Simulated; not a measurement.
# V_Mg-V_O (−1) in a 54-atom cell of MgO (Fm-3m), part 2 of 2

How does the lattice of MgO (Fm-3m) respond to V_Mg-V_O at charge −1, and which states lie at the filling edge? The model is a cell of 54 host atoms with 1 Mg and 1 O taken out.

Plane-wave PAW DFT, PBEsol; relaxation and single points of a defect supercell at fixed charge in a uniform background.

So far: Starting point; Relaxing the atoms, PBEsol.

## Step 3: Single point on the relaxed structure

Level of this step: plane-wave PAW DFT, PBEsol; single point of a charged defect supercell on the structure relaxed with PBEsol; PAW set soft_1.

Defect states can disperse in a cell of this size, so the energy is taken again at a 2×2×2 shifted mesh, on the relaxed structure. This run also reports how far each state near the gap is spread, and the spin density at the nuclei.

The sampling is now a 2×2×2 shifted mesh.

qm1_M1.point/input.yaml

```yaml
crystal:
  checkpoint: "../qm1_M1.relax_smeared.run"
  host: checkpoint
total_charge: -1
basis:
  ecutwfc: 420
  xc_grid: 2
hamiltonian:
  xc: pbesol
  pseudopotentials: { kind: paw, paw: { folder: soft_1 }, xc_functional: pbe }
kpoints:
  mp_grid: { grid: [2, 2, 2], shift: [0.5, 0.5, 0.5] }
magnetization:
  spin_polarized: true
  initial_magnetization: 1
  spin_locking: { lock_magnetization: hard }
scf:
  occupations: { method: fermi_dirac, width: 0.01 }
  max_iter: 60
output:
  forces: true
  eigenvalues: true
  charged_corrections:
    epsilon: 3.24
    static_epsilon: 10.37
    defect_position: [0.583333, 0.583333, 0.416667]
  eigenstates: { localisation: true }
  populations: true
  efg: {}
  band_densities: [{ bands: [v1, v1] }, { bands: [c1, c1] }]
  write_density: true
  write_potential: true
  volumetric_format: npy
checkpoint:
  read: "../qm1_M1.relax_smeared.run"
  write: "../qm1_M1.point.run"
  compress: false
  write_wavefunctions: false
  write_every: 100000
```

Started as:

```sh
dft run input.yaml --threads 4 --pin off --max-ram 7536MiB --backend cpu --events-out ev --progress --plain --runs-dir out
```

Numbers of over 12 decimals in the logs are rounded to 6 here.

The log of the run:

```text
[...]
Warning: the atoms were moved onto the symmetric positions of the space group found under crystal.symmetry.tolerance 1.0e-5 (fractional; [...]
Warning: crystal.symmetry: narrowed to the stabiliser of the k-point mesh — unitary ops 8 → 2; [...]
Warning: checkpoint.read: the run can stay near the saved state's solution: 39 site(s) moved relative to the saved geometry (max |Δs| = 4.082e-6 fractional); [...]
crystal.checkpoint: the structure is that of <dir>, a `relax` run, at its step 5: its result, under pbesol at a charge of -1 e; 52 atoms read, 0 with a starting moment; crystal.structure_sha256 for this input is
[...]
Crystal: 52 atoms, lattice volume = 505.423 Å³
Basis set: ecut = 420 eV, 9841 PW (Γ), exchange–correlation on 120×120×120 points (8 copies of the dense FFT grid, shifted against one another)
Bands: 261, of which v1, the nominal top of the filled ones, is band 209 counted from 1 (208 counted from 0)
Symmetry: 2 space group operations
k-points: 3 of 8 (time reversal used)
[...]
Starting moments: Σ|m| = 1 μB on 52 of 52 sites; this step starts from the density that it was given
[...]
SCF iter   8: F=-64358.770552 eV  HF=-64358.770552 eV  |F-HF|=2.78e-9  |Δ(HF+E_count)|=   1.57e-7  Δρ=8.82e-7 (↑8.64e-7 ↓8.82e-7)  dr2=1.50e-8  dr2_m=2.54e-10  M=1.000 μB ∫|m|=1.040 μB  ethr=2.40e-11  ⟨swp⟩=12.7  Hψ=10449  notcnv=0
SCF 1 converged in 8 iterations: F = -64358.770552 eV  dr2 = 1.50e-8
[...]
SCF converged after 8 iterations
Stability checked in part: among states of this total moment the steps that led to this state did not find it unstable. No probe was made; neither looks for a lower state of another moment (fixed_total_moment; see scf.lower_state_search)
Magnetization: 1.0000 μB (209.0000 up, 208.0000 down)
Absolute magnetization: 1.0335 μB (∫|ρ↑−ρ↓|, with the PAW one-centre terms)
[...]
Per-site moments (μB) at R_I (Å): [(1.940682787521977e-5, 0.818607), (0.00100474, 0.866022), (0.00052899, 0.865272), [... 49 left out ...]
Free energy (F): -64358.770552 eV
[...]
Internal energy: -64358.770552 eV  (E = F + TS)
E sigma→0 (E₀):  -64358.770552 eV
Fermi energy:    10.456629 (↑ 11.387554, ↓ 9.273656) eV
[...]
--- Forces (eV/Å), atoms counted from 1 ---
  atom   1  Mg     0.00003295     0.00003295     0.02420172
  atom   2  O      0.00023487     0.00023487    -0.00224427
  [... 6 atoms left out ...]
  atom   9  Mg     0.00177038    -0.00184911    -0.00940557
  [... 21 atoms left out ...]
  atom  31  O     -0.00008140     0.06440498     0.00314981
  atom  32  Mg    -0.00009216     0.13711568    -0.02129061
  atom  33  O     -0.06483809     0.00006355     0.00365778
  atom  34  Mg    -0.13711513     0.00027855    -0.02142861
  [... 8 atoms left out ...]
  atom  43  O      0.06440498    -0.00008140     0.00314981
  atom  44  Mg     0.13711568    -0.00009216    -0.02129061
  atom  45  O      0.00006355    -0.06483809     0.00365778
  atom  46  Mg     0.00027855    -0.13711513    -0.02142861
  [... 4 atoms left out ...]
  atom  51  Mg    -0.00194655    -0.00194655    -0.00970748
  [... 1 atom left out ...]
  max |Σ_I F_I| component: 2.74e-5 eV/Å
--- PAW observables at the nuclei: V_zz in 10²¹ V/m², potentials from the cell's mean, atoms counted from 1 ---
  [... 16 lines on atoms farther from the defect left out ...]
  atom   9  Mg V_zz =    -0.479924   η = 0.4549   by run symmetry: allowed
            electrostatic potential = -1104.016518 V   contact ρ = 7791.754006 e/Å³   contact ρ_s (e/Å³): all electrons -0.004011, valence -0.003948
  [... 42 lines on atoms farther from the defect left out ...]
  atom  31  O  V_zz =    -2.353308   η = 0.3209   by run symmetry: allowed
[...]
atom  32  Mg V_zz =    +1.185714   η = 0.6465   by run symmetry: allowed
[...]
atom  33  O  V_zz =    -2.353871   η = 0.3245   by run symmetry: allowed
[...]
atom  34  Mg V_zz =    +1.184417   η = 0.6465   by run symmetry: allowed
[...]
atom  43  O  V_zz =    -2.353308   η = 0.3209   by run symmetry: allowed
[...]
atom  44  Mg V_zz =    +1.185714   η = 0.6465   by run symmetry: allowed
[...]
atom  45  O  V_zz =    -2.353871   η = 0.3245   by run symmetry: allowed
[...]
atom  46  Mg V_zz =    +1.184417   η = 0.6465   by run symmetry: allowed
[...]
atom  51  Mg V_zz =    -0.481677   η = 0.4483   by run symmetry: allowed
[...]
--- Charged-cell corrections in eV (Makov–Payne, q = -1.000 e, ε = 3.240 of the electrons, 10.370 with the ions) ---
[...]
E_corr1          = +0.805746  (monopole, q²α_M/2εL)
  F Makov-Payne    = n/a  (the rows are of the electrons' constant alone; dft place-levels tells what screens the charge)
[...]
--- Band table (eV; the first three rows and the last of 6) ---
[...]
[... further k-points left out ...]
--- Löwdin populations: 52 sites ---
  site symbol       q [e]    m [muB]
     0     Mg      8.4711     0.0000
     1      O      7.3814     0.0011
  [... 6 atoms left out ...]
     8     Mg      8.4718     0.0005
  [... 21 atoms left out ...]
    30      O      7.3929     0.0112
    31     Mg      8.5507     0.0899
    32      O      7.3928     0.0110
    33     Mg      8.5509     0.0901
  [... 8 atoms left out ...]
    42      O      7.3929     0.0112
    43     Mg      8.5507     0.0899
    44      O      7.3928     0.0110
    45     Mg      8.5509     0.0901
  [... 4 atoms left out ...]
    50     Mg      8.4717     0.0005
  [... 1 atom left out ...]
  spilling = 0.010093 (of n_electrons = 417.000000)
--- Band densities, each state counted as filled ---
  window                                       electrons  max residual (eV)  cut levels
  bands: [v1, v1]                    1.000000 + 1.000000             3.4e-4           0
  bands: [c1, c1]                    1.000000 + 1.000000             2.5e-4           0
```

Elapsed: 65 s, on 4 threads of Arm Neoverse V2, shared host; peak memory 2.7 GiB; 4.2 min of CPU time.

Under PBEsol at a 2×2×2 shifted mesh the largest force component on this structure is 0.16 eV/Å, so it isn't at rest in these settings.

States next to the filling edge at the first k-point, on the run's own zero (eigenstates.tsv). The participation number counts the atoms that a state is spread over, of 52; bands count from 0.

| spin | band | energy (eV) | occupation | participation | largest share on | share |
| --- | --- | --- | --- | --- | --- | --- |
| down | 202 | 7.086 | 1.00 | 22.7 | O49 | 0.07 |
| down | 203 | 7.101 | 1.00 | 13.7 | O31 | 0.12 |
| down | 204 | 7.241 | 1.00 | 10.8 | O49 | 0.18 |
| down | 205 | 7.480 | 1.00 | 9.6 | O31 | 0.19 |
| down | 206 | 7.540 | 1.00 | 8.2 | O33 | 0.21 |
| down | 207 | 7.540 | 1.00 | 6.6 | O49 | 0.34 |
| down | 208 | 10.987 | 0.00 | 13.8 | Mg28 | 0.12 |
| down | 209 | 13.046 | 0.00 | 48.2 | Mg28 | 0.04 |
| down | 210 | 14.288 | 0.00 | 41.5 | Mg34 | 0.05 |
| down | 211 | 14.699 | 0.00 | 24.7 | Mg34 | 0.07 |
| down | 212 | 14.880 | 0.00 | 38.4 | Mg28 | 0.06 |
| up | 203 | 7.093 | 1.00 | 13.6 | O31 | 0.12 |
| up | 204 | 7.226 | 1.00 | 11.0 | O49 | 0.19 |
| up | 205 | 7.465 | 1.00 | 9.2 | O31 | 0.20 |
| up | 206 | 7.524 | 1.00 | 8.3 | O33 | 0.21 |
| up | 207 | 7.535 | 1.00 | 6.5 | O49 | 0.34 |
| up | 208 | 9.652 | 1.00 | 11.6 | Mg28 | 0.14 |
| up | 209 | 12.849 | 0.00 | 50.3 | O6 | 0.03 |
| up | 210 | 13.991 | 0.00 | 24.7 | Mg34 | 0.08 |
| up | 211 | 14.228 | 0.00 | 15.0 | Mg34 | 0.11 |
| up | 212 | 14.612 | 0.00 | 28.6 | Mg28 | 0.09 |
| up | 213 | 14.971 | 0.00 | 44.4 | Mg28 | 0.04 |

Under PBEsol at the first k-point of a 2×2×2 shifted mesh, the highest filled state is spin up, spread over 12 of 52 atoms, and the lowest empty one, 1.34 eV above it, is spin down, spread over 14 of 52 atoms.

Valence electrons by atom (Löwdin), nearest atoms first, with the excess over far atoms of the same element, which can also hold differences between inequivalent host sites (the log counts sites from 0):

| atom | distance from the centre (Å) | electrons | excess |
| --- | --- | --- | --- |
| Mg46 | 2.41 | 8.551 | 0.075 |
| Mg44 | 2.42 | 8.551 | 0.075 |
| Mg34 | 2.42 | 8.551 | 0.075 |
| Mg32 | 2.42 | 8.551 | 0.075 |
| O45 | 2.46 | 7.393 | 0.006 |
| O43 | 2.47 | 7.393 | 0.006 |
| O33 | 2.47 | 7.393 | 0.006 |
| O31 | 2.47 | 7.393 | 0.006 |

The atoms' spheres hold 0.26 of the 1 μB, none over 0.03 μB.

Contact couplings A = (2/3) μ0 ge μB gN μN ρs / (2S h), for each element's most abundant magnetic isotope:

| atom | isotope | distance from the centre (Å) | contact spin density (e/Å³) | A (MHz) |
| --- | --- | --- | --- | --- |
| O10 | 17O | 3.76 | 0.228 | -20.5 |
| O22 | 17O | 3.75 | 0.228 | -20.5 |
| Mg28 | 25Mg | 3.22 | 0.499 | -20.3 |
| O12 | 17O | 3.75 | 0.225 | -20.2 |
| O24 | 17O | 3.75 | 0.225 | -20.2 |
| O29 | 17O | 3.14 | 0.189 | -17.0 |
| O26 | 17O | 3.15 | 0.188 | -16.9 |
| O16 | 17O | 3.15 | 0.184 | -16.5 |
| O39 | 17O | 3.14 | 0.184 | -16.5 |
| Mg34 | 25Mg | 2.42 | 0.402 | -16.3 |

Spin density in the ac plane at fractional y = 0.583, through the centre.

Ten even steps from '0' (-0.001 e/Å³) to '9' (0.066 e/Å³), each cell a mean:
```
0000000000000000000000000
0000000000000000000000000
0000000000000000000000000
0000000000000000000000000
0000000000000000000000000
0000000000000000000000000
0000000000000000000000000
0000000011110000000000000
0000000234432000000000000
0000001357764210000000000
0000001358986420000000000
0000000258997531000000000
0000000147998531000000000
0000000025887532100000000
0000000002576532100000000
0000000000244431100000000
0000000000012221000000000
0000000000000110000000000
0000000000000000000000000
0000000000000000000000000
0000000000000000000000000
0000000000000000000000000
0000000000000000000000000
0000000000000000000000000
```
Columns run along a (8.9 Å), rows up along c (8.9 Å).

Valence density in the ac plane at fractional y = 0.583, through the centre. It is the smooth field of the valence electrons, not physical close to the nuclei.

Ten even steps from '_' (0.0 e/Å³) to '@' (1.7 e/Å³), each cell a mean:
```
....______________::..____________....____________
__......__________......____________....__________
__..----..________..----::________..::--::..______
__::++##++..______..==##++::______..--**##--..____
__..++@@@@==..____..==%%@@++..____..::**@@**::..__
....::++##==::......::==**++::........--****--....
**--..::--::....::::....::::....--==....::::::..::
##**..__......__..--..____....__--%%==..__....__..
..::..____________________________::::..__________
__......__________________________........________
__::----::________________________..::--::..______
__::++##++::________________________::==**--..____
__..==@@@@==..______________________..--**++::..__
....::++##==::..______________________..--==::....
**::....::::....::..____________________........--
##==..____..____::--..__________________________::
..::..____________....____________________________
__......__________......__________________________
..::----..________..----::..________......________
..::**##++..______..==##**::..______::--==::______
__::++@@%%--..____..--%%@@++..____..::==**==::____
::..::++**==........::==**++::........--++++--....
##--..::::::....====....::::....==##--..::--::..--
**==..____..__..--##::____..____::**==..__....__..
```
Columns run along a (8.9 Å), rows up along c (8.9 Å).

Electrostatic potential energy in the ac plane at fractional y = 0.583, through the centre. With pseudopotentials it is smooth inside the atoms' cores, unlike the true potential.

Values in eV, 13 rows by 16 columns, each cell a mean:
```
  3   3   8  11  10   4  -1   5  10  11   8   2   4   9  11   9
 11   8   7  11  11  10   8   5  10  11  11  10   6   9  11  11
  6   5  -7   5   7   5   7  -5   2   8   6   8   1  -4   8   5
-13   0   8   9   5  -9  -3   7   9   7  -8  -8   6   9   9  -3
 -6  -4   7  11   9   2  -3   5  10  10   1 -10   0   9  11   6
  9   7   9  11  11  10   9   9  11  12  11   9   7  10  11  11
  9   5  -6   7   9   9  10  12  13  13  14  14   8   4   9   8
 -6   6   5   7   5  -2   3  10  13  14  14  15  14  11   8  -3
-14  -3   9  11   7  -6  -7   5  11  13  14  15  15  14  11   0
  6   5   9  11  11   8   5   7  10  12  14  14  15  14  12  10
 10   5   1  10  10  10   8  -1   7  10  10  12  10  11  11   9
 -1   6  -2   6   5  -1   5   1   3   7  -2   1   7   4   8  -1
-15  -2   9  10   5 -13 -10   6  10   8  -6 -15   1  10   9  -2
```
Columns run along a (8.9 Å; values clipped at the 3rd and 97th percentile), rows up along c (8.9 Å).

## Step 4: Another attempt

The same state is set up once more, with less care.

qm1_M1.try0/input.yaml

```yaml
crystal:
  lattice:
    - [0.0, 6.32229854, 6.32229854]
    - [6.32229854, 0.0, 6.32229854]
    - [6.32229854, 6.32229854, 0.0]
  atoms:
    - { symbol: Mg, position: [-0.00098452, -5.232e-05, 6.549e-05] }
    - { symbol: O, position: [0.16615067, 0.16708683, 0.16589016] }
[... 6 atom lines left out ...]
    - { symbol: Mg, position: [-0.00868266, 0.34186407, 0.33295459] }
[... 11 atom lines left out ...]
    - { symbol: Mg, position: [0.34092551, -0.00774335, 0.3329544] }
[... 9 atom lines left out ...]
    - { symbol: O, position: [0.48797534, 0.84302705, 0.15698702] }
    - { symbol: Mg, position: [0.32943363, 0.67787038, 0.32214231] }
    - { symbol: O, position: [0.487973, 0.84302545, 0.51110133] }
    - { symbol: Mg, position: [0.32942661, 0.67787265, 0.66964867] }
[... 8 atom lines left out ...]
    - { symbol: O, position: [0.84209, 0.4889107, 0.1569862] }
    - { symbol: Mg, position: [0.67693515, 0.33036238, 0.32214088] }
    - { symbol: O, position: [0.84209156, 0.48890988, 0.51110171] }
    - { symbol: Mg, position: [0.67693836, 0.33036339, 0.66964796] }
[... 1 atom line left out ...]
    - { symbol: Mg, position: [0.666125, 0.6670571, 0.00775603] }
[... 2 atom lines left out ...]
    - { symbol: Mg, position: [0.66612202, 0.66705925, 0.6581502] }
    - { symbol: O, position: [0.83310459, 0.83404033, 0.83259915] }
  host:
    repeats: [3, 3, 3]
    atoms:
      - { symbol: Mg, position: [0.0, 0.0, 0.0] }
      - { symbol: O, position: [0.5, 0.5, 0.5] }
total_charge: -1
basis:
  ecutwfc: 30
  xc_grid: 2
hamiltonian:
  xc: pbesol
  pseudopotentials: { kind: paw, paw: { folder: soft_1 }, xc_functional: pbe }
kpoints:
  mp_grid: { grid: [1, 1, 1] }
magnetization:
  spin_polarized: true
  initial_magnetization: 1
  spin_locking: { lock_magnetization: hard }
scf:
  occupations: { method: fermi_dirac, width: 0.01 }
  max_iter: 75
output:
  forces: true
  eigenvalues: true
  charged_corrections:
    epsilon: 3.24
    static_epsilon: 10.37
    defect_position: [0.583333, 0.583333, 0.416667]
```

The log of the run:

```text
Error: inconsistent input (basis.ecutwfc, kpoints): the smallest per-k basis holds n_pw = 169 plane waves (k-point 0, counted from 0 among those solved) but the deck needs at least 210 band(s) per channel, and no run solves more bands than the smallest per-k [...]
```

Run time: 0.06 s. Hardware: 4 threads; peak memory 0.062 GiB.

The input was rejected at the start.

The program's message: “Error: inconsistent input (basis.ecutwfc, kpoints): the smallest per-k basis holds n_pw = 169 plane waves (k-point 0, counted from 0 among those solved) but the deck needs at least 210 band(s) per cha …”

The fault put into the input: a cutoff far too low.

What was changed: basis.ecutwfc = 30 (was 420).

From the caveats of place-levels on the PBEsol run of this state at a 2×2×2 shifted mesh, each cut to its opening words:

- charge −1 (1 μB): its alignment with the host at atomic sites is doubtful: the cell is too small to show whether the defect's potential has decayed: take a larger one
- charge −1 (1 μB): the far atoms show a dipole or second moment of the defect's charge, for which the correction takes or leaves out 2.685 eV: further moments aren't read, and [...]

## Step 5: Results

```
charge                                                                 : −1
total moment                                                           : 1.00 μB, locked in the input
energy gained in the first finished relaxation of this state as set up : 2.07 eV, from the randomly displaced start
largest displacement from the ideal sites                              : 0.13 Å
atoms nearest to the centre                                            : Mg 2.41, Mg 2.42, Mg 2.42, Mg 2.42, O 2.46, O 2.47, O 2.47, O 2.47 Å
highest filled state at the first k-point                              : spin up, spread over 12 of 52 atoms
lowest empty state at the first k-point                                : 1.34 eV above it, spin down, spread over 14 of 52 atoms
```

At charge −1 the cell relaxes by 2.07 eV from its start (a figure that depends in part on that start) in its first finished relaxation; after the last one (PBEsol) atoms stand up to 0.13 Å from the ideal sites; at the first k-point the highest filled state is spread over 12 of 52 atoms and the lowest empty one lies 1.34 eV above it. place-levels (PBEsol) holds charge −1 at 1 μB. The energy fell by 2.065 eV from the randomly displaced start; against the sites as typed, O45 ends farthest off, by 0.13 Å, once the mean shift is taken out. Against a neutral run at the same places, place-levels reads the difference in charge as narrow (0.79 Å where it is widest against the cell, wide from 1.26 Å); the carrier so read can be that of either run. What this leaves open: the images are only 8.9 Å apart; PBEsol makes the gap too small and tends to spread out bound carriers; force components of up to 0.16 eV/Å remain in a run at the final settings.

[Logs are printed without paths, hosts, clocks, repeated set-up lines and the standing remarks that a program may print on its own settings, such as how far it seeks lower states.]

[Hosts, paths, dates, database ids (printed as entryN), source tags and the programs' standing remarks are cut or masked in the printed files.]

[A defect's name tells the site on which it was built; relaxed atoms can leave that site.]

[For some hosts the program warned that the k-mesh of the response run may be too coarse for force constants and the static dielectric constant; such warnings are not shown here.]
